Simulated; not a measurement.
# Calculated records

Some values are withheld and marked by numbers in brackets.

**CsYbF3 (Pm-3m): phonons and vibrational spectra**

It takes space group Pm-3m (No. 221, cubic). Conventional cell: a = 4.582 Å, b = 4.582 Å, c = 4.582 Å, α = 90.00°, β = 90.00°, γ = 90.00°. Nearest to Cs lie 12 F at 3.24 Å. Nearest to Yb lie 6 F at 2.29 Å. Nearest to F lie 2 Yb at 2.29 Å and 4 Cs at 3.24 Å. Farther neighbours and most contacts between anions are not listed.

| Property | Result |
| --- | --- |
| method | DFT PBEsol+U, scalar-relativistic, plane waves, PAW |
| program | unnamed code |
| settings of one run | cutoff 420 eV, 8×8×8 k-mesh, 4×4×4 q-mesh, fixed occupations, U eff Yb: 6.0 eV, Hubbard terms Yb f U_eff 6 eV |
| cost | 4 runs, 38 min in all on 4 threads of Arm Neoverse V1, shared host (the runs of this entry) |
| notes | Spin-orbit coupling is left out, which can matter for the heavy elements here. These are harmonic frequencies at zero temperature: anharmonic shifts, linewidths and thermal expansion are left out. |
| space group after relaxation (within 0.01 Å) | Pm-3m |
| volume per atom | 19.2 Å³ |
| gap on the k-mesh | 1.74 eV |
| highest optical mode at the zone centre (no LO-TO term) | [1] |
| top of the zone-centre spectrum with the field | 393 cm⁻¹ |
| lowest optical zone-centre mode | 58.0 cm⁻¹ |
| mean high-frequency dielectric constant | 2.55 |
| mean static dielectric constant | 14.2 |
| largest Born charge (third of the trace) | 2.46 e |
| lowest mode on the q mesh (acoustic modes at Γ apart) | 22.3 cm⁻¹ |
| highest frequency on the path or at a solved wavevector | 453 cm⁻¹ |
| zero-point energy per atom | 28.0 meV |
| heat capacity at 300 K | 23.4 J/(mol atoms K) |
| vibrational entropy at 300 K | 41.0 J/(mol atoms K) |
| Debye temperature (second moment) | 357 K |
| imaginary modes on the 4×4×4 q mesh | none |

**Question.** What are the withheld values?

[1] highest optical mode at the zone centre (no LO-TO term) (CsYbF3 (Pm-3m)): 335 cm⁻¹. Without the field, the optical modes at Γ span 58 to 335 cm⁻¹.

[Hosts, paths, dates, database ids (printed as entryN), source tags and the programs' standing remarks are cut or masked in the printed files.]
